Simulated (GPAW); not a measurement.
# Quasiparticle renormalisation factor of 3R-MoS₂ from a single-pole screened interaction

In a GW calculation the shift of a band edge is the self-energy correction multiplied by the renormalisation factor $Z$, which is also the weight left in the quasiparticle peak of a photoemission spectrum. How large is $Z$ near the gap of MoS₂ in its layered R3m (3R) form, if only the valence density and the electronic dielectric constant are known?

The data are as follows; $e^2$ in the formulas stands for $e^2/4\pi\varepsilon_0$. Starting structures of one or more of the runs came from the Crystallography Open Database.

| quantity | symbol | value | unit | origin |
| --- | --- | --- | --- | --- |
| volume of the cell | $V$ | 53.18 | Å³ | from the cell |
| valence electrons in the cell: 1 Mo × 6 + 2 S × 6 | $N$ | 18 | – | counted from the periodic table |
| origin of the cell | $\text{cell}$ | measured (diffraction) | – | structure |
| k-point mesh of the calculation | $\mathbf{k}$ | 4×4×4 | – | setting of the run |
| electronic dielectric constant with local fields from a separate response run (12×12×12 mesh), mean | $\varepsilon_\infty$ | 11.02 | – | computed [1] |
| Kohn-Sham gap on the mesh | $E_g$ | 1.195 | eV | computed [2] |
| frequency treatment of the reference | $\omega$ | full frequency, Hilbert transform | – | setting of the run |

[1] Computed: GPAW 26.7.0, DFT, PBE, plane-wave PAW (GPAW data sets), scalar-relativistic, linear-response TDDFT, optical limit.

[2] Computed: GPAW 26.7.0, G0W0 on PBE, plane waves, PAW.

Constants: $\hbar^2/2m_0$ = 3.81 eV Å²; $e^2/4\pi\varepsilon_0$ = 14.4 eV Å; $a_B$ = 0.52918 Å.

## A student's solution, containing one mistake

The valence density is

$$n=\frac{N}{V}=\frac{18}{53.18\ \text{Å}^3}=0.3385\ \text{Å}^{-3}.$$

The plasma energy and the Thomas-Fermi wavenumber follow:

$$\hbar\omega_p=\sqrt{8\pi n\,e^2\,\frac{\hbar^2}{2m_0}}=\sqrt{8.507\times14.400\times3.8100}\ \text{eV}=21.60\ \text{eV},$$

$$q_{TF}=\sqrt{\frac{4(3\pi^2n)^{1/3}}{\pi a_B}}=\sqrt{\frac{4\times(10.02)^{1/3}}{1.662}}\ \text{Å}^{-1}=2.278\ \text{Å}^{-1}.$$

For the static screening I use

$$\varepsilon(q)=1+\left[\frac{1}{\varepsilon_\infty-1}+\frac{q^2}{q_{TF}^2}+\left(\frac{\hbar^2q^2/2m_0}{\hbar\omega_p}\right)^2\right]^{-1},\qquad \tilde\omega_q=\frac{\omega_p}{\sqrt{1-1/\varepsilon(q)}}.$$

The pole at $\tilde\omega_q$ has the weight $v(q)(1-1/\varepsilon)\hbar\tilde\omega_q$, so

$$-\Sigma'=\frac{2e^2}{\pi}\int dq\,\frac{(1-1/\varepsilon)\hbar\tilde\omega_q}{(\hbar\tilde\omega_q+\hbar^2q^2/2m_0)^2}.$$

The last column of the table is half of this integrand,

$$f(q)=\frac{(1-1/\varepsilon)\hbar\tilde\omega_q}{2(\hbar\tilde\omega_q+\hbar^2q^2/2m_0)^2}.$$

model screening and integrand at the centres of intervals of 0.5 1/Å (from the model's formulas):

| q (1/Å) | 1/ε | ħω̃ (eV) | recoil (eV) | integrand (1/eV) |
| --- | --- | --- | --- | --- |
| 0.25 | 0.101 | 22.8 | 0.238 | 0.0193 |
| 0.75 | 0.179 | 23.8 | 2.14 | 0.0145 |
| 1.25 | 0.323 | 26.3 | 5.95 | 0.00857 |
| 1.75 | 0.495 | 30.4 | 11.7 | 0.00434 |
| 2.25 | 0.652 | 36.6 | 19.3 | 0.00204 |
| 2.75 | 0.769 | 44.9 | 28.8 | 9.54×10⁻⁴ |
| 3.25 | 0.849 | 55.6 | 40.2 | 4.57×10⁻⁴ |
| 3.75 | 0.900 | 68.3 | 53.6 | 2.30×10⁻⁴ |
| 4.25 | 0.932 | 82.8 | 68.8 | 1.22×10⁻⁴ |

The column adds up to $\sum f=0.0505\ \text{eV}^{-1}$. With intervals of $0.5\ \text{Å}^{-1}$,

$$-\Sigma'=\frac{4\times14.400}{\pi}\times0.0505\times0.5=0.463,\qquad Z=\frac{1}{1+0.463}=0.684.$$

## Two poles share the static response

The tutor's comments begin here. The density, the screening and the table are right. The mistake is the weight of the pole. The model for the screened interaction is

$$\varepsilon^{-1}(q,\omega)-1=\frac{\omega_p^2}{\omega^2-\tilde\omega_q^2}=\frac{\omega_p^2}{2\tilde\omega_q}\left[\frac{1}{\omega-\tilde\omega_q}-\frac{1}{\omega+\tilde\omega_q}\right].$$

There are two poles, at plus and minus $\tilde\omega_q$. Their residues have opposite signs and the same magnitude, $\omega_p^2/2\tilde\omega_q=(1-1/\varepsilon)\tilde\omega_q/2$. The student gave the whole response to one of them.

The static limit would have shown it. At $\omega=0$ the two poles must add up to $1/\varepsilon-1$; with the student's weight they give twice that. The Coulomb hole, the energy an electron gains by polarising its surroundings, would then also be doubled. It should be half the change in the electron's interaction with itself, because the other half is spent in polarising the medium.

## From the screened interaction to the slope

The form of $\varepsilon(q)$ is an interpolation. It gives $\varepsilon_\infty$ at long waves, Thomas-Fermi screening if the gap term is absent, and the response of freely recoiling electrons at large $q$.

In the GW approximation the correlation part of the self-energy at energy $E$ is a sum over states $s$ with energies $\varepsilon_s$:

$$\Sigma^c(E)=\sum_s\int\frac{d^3q}{(2\pi)^3}\,v(q)\,|M_s(q)|^2\,\frac{(1-1/\varepsilon)\hbar\tilde\omega_q/2}{E-\varepsilon_s\mp\hbar\tilde\omega_q},$$

with the upper sign for empty states and the lower for filled ones. $M_s$ is the matrix element of $e^{i\mathbf q\cdot\mathbf r}$ between $s$ and the band-edge state. Bare exchange doesn't depend on $E$ and drops out of the slope.

At the band edge the denominator has the magnitude $\hbar\tilde\omega_q+|\varepsilon_s-E|$ in both cases, so filled and empty states both make the slope negative. Two approximations remove the sum. The distance $|\varepsilon_s-E|$ is replaced by the free recoil energy $\hbar^2q^2/2m_0$, and closure then gives $\sum_s|M_s|^2=1$. With $v(q)=4\pi e^2/q^2$,

$$-\Sigma'=\frac{2e^2}{\pi}\int dq\,\frac{(1-1/\varepsilon)\hbar\tilde\omega_q}{2(\hbar\tilde\omega_q+\hbar^2q^2/2m_0)^2},\qquad Z=\frac{1}{1-\Sigma'}.$$

## The corrected slope and Z

The tabulated $f$ already contains the factor ½, as its first row confirms:

$$f(0.25\ \text{Å}^{-1})=\frac{(1-0.101)\times22.8}{2\times(22.8+0.238)^2}\ \text{eV}^{-1}=0.0193\ \text{eV}^{-1}.$$

The prefactor is therefore $2e^2/\pi$:

$$-\Sigma'=\frac{2\times14.400\ \text{eV Å}}{\pi}\times0.0505\ \text{eV}^{-1}\times0.5\ \text{Å}^{-1}=0.231,$$

$$Z=\frac{1}{1+0.231}=0.812.$$

The lowest pole energy in the model is its long-wave limit,

$$\hbar\tilde\omega_0=\frac{21.60\ \text{eV}}{\sqrt{1-1/11.02}}=22.7\ \text{eV}.$$

Part of the weight missing from a valence peak is expected in a plasmon satellite roughly this far below it.

| quantity | by hand | reference | unit | hand value less reference |
| --- | --- | --- | --- | --- |
| Z, against G₀W₀ at the valence-band top | 0.812 | 0.752 (a) | – | +0.060 (+8.0 %) |
| Z, against the conduction-band bottom | 0.812 | 0.752 (a) | – | +0.060 (+8.0 %) |
| slope, against the mean of the two edges | 0.231 | 0.330 (a) | – | −0.0990 (−30 %) |

(a) Full calculation, as in [2].

The reference is a full-frequency G₀W₀ calculation, not a measurement. It gives the same $Z$ at both edges, so the model's inability to tell them apart costs nothing here. The estimate is 0.060 too high, while the student's value is 0.068 too low. The size of the miss could not have exposed the lost factor; the static limit does.

## Why the slope is too small

**Low-lying excitations.** The Kohn-Sham gap is 1.195 eV, yet the model has no excitation below 22.7 eV. The sign of the resulting error can be shown where recoil is negligible. Let shares $s_i$ of the static response $1-1/\varepsilon$ belong to excitations at $\omega_i$. The high-frequency limit, fixed by the density, requires $\sum s_i\omega_i^2=\tilde\omega_q^2$, and the slope is proportional to $\sum s_i/\omega_i$. Since $1/\omega$ is a convex function of $\omega^2$, this sum is never smaller than $1/\tilde\omega_q$. Any spread of the spectrum makes the slope steeper.

The size can be large enough. If a quarter of the response lay at a third of the pole energy, the rest would have to move up to about $1.1\,\tilde\omega_q$, and the slope would grow by a factor of about 1.4. That is roughly what the comparison asks for. The quarter is a conjecture.

**Recoil.** Leaving it out altogether, that is, using $(1-1/\varepsilon)/(2\hbar\tilde\omega_q)$ in every row, would raise the slope by about a third. Even this extreme choice does not close the gap, so recoil cannot be the only cause.

**The dielectric constant.** An error of ten per cent in $\varepsilon_\infty$ moves the slope by less than two per cent, because $1-1/\varepsilon$ is already close to one. Averaging over the directions of a layered crystal is harmless here for the same reason.

**Semicore electrons.** The reference also treats the outermost core electrons of Mo as valence, while the density used here leaves them out. They can add screening at large $q$; how much this changes the slope is not estimated here.

**The reference's mesh.** With 4×4×4 points, the cell around $q=0$ has the volume of a sphere of radius about 0.26 Å⁻¹, which holds about a fifth of the model's slope. The treatment of that cell can shift the reference noticeably, in a direction not determined here, but is unlikely to explain a miss of 30 %.

For 3R-MoS₂ the density and $\varepsilon_\infty$ thus give $Z$ of about 0.8, where the fuller calculation gives about three quarters. Used to scale a given self-energy correction, the estimate would make the shift 8 % too large.

## Next: the computed loss spectrum

The next calculation would keep closure and recoil but replace the single pole at each $q$ by the loss spectrum computed from the bands on a denser mesh. By the convexity argument this makes the slope steeper at the small $q$ that dominate the integral, and so lowers $Z$ towards the G₀W₀ value.

Wall times in the study that this comes from, which may hold more runs than are used here (GPAW, PBE, MoS2, 3 atoms), on shared hosts:

| run | k-mesh | cutoff | bands | screening cutoff | frequencies | local-field cutoff | hardware | wall time |
| --- | --- | --- | --- | --- | --- | --- | --- | --- |
| SCF | 8×8×8 | 450 eV | – | – | – | – | 4 MPI ranks of Arm Neoverse V1 | 19 s |
| states at fixed density | 4×4×4 | 450 eV | 189 | – | – | – | 4 MPI ranks of Arm Neoverse V1 | 14 s |
| G0W0 | 4×4×4 | 450 eV | 83 | 78 eV | full frequency | – | 4 MPI ranks of Arm Neoverse V1 | 77 s |
| SCF | 8×8×8 | 500 eV | – | – | – | – | 1 thread of Arm Neoverse V1 | 2.1 min |
| states at fixed density | 12×12×12 | 500 eV | – | – | – | – | 1 thread of Arm Neoverse V1 | 16 min |
| dielectric function | 12×12×12 | 500 eV | – | – | – | 60 eV | 1 thread of Arm Neoverse V1 | 2.4 min |

Each time is that of one step. Some steps read the files of earlier runs, which need not all be listed here.
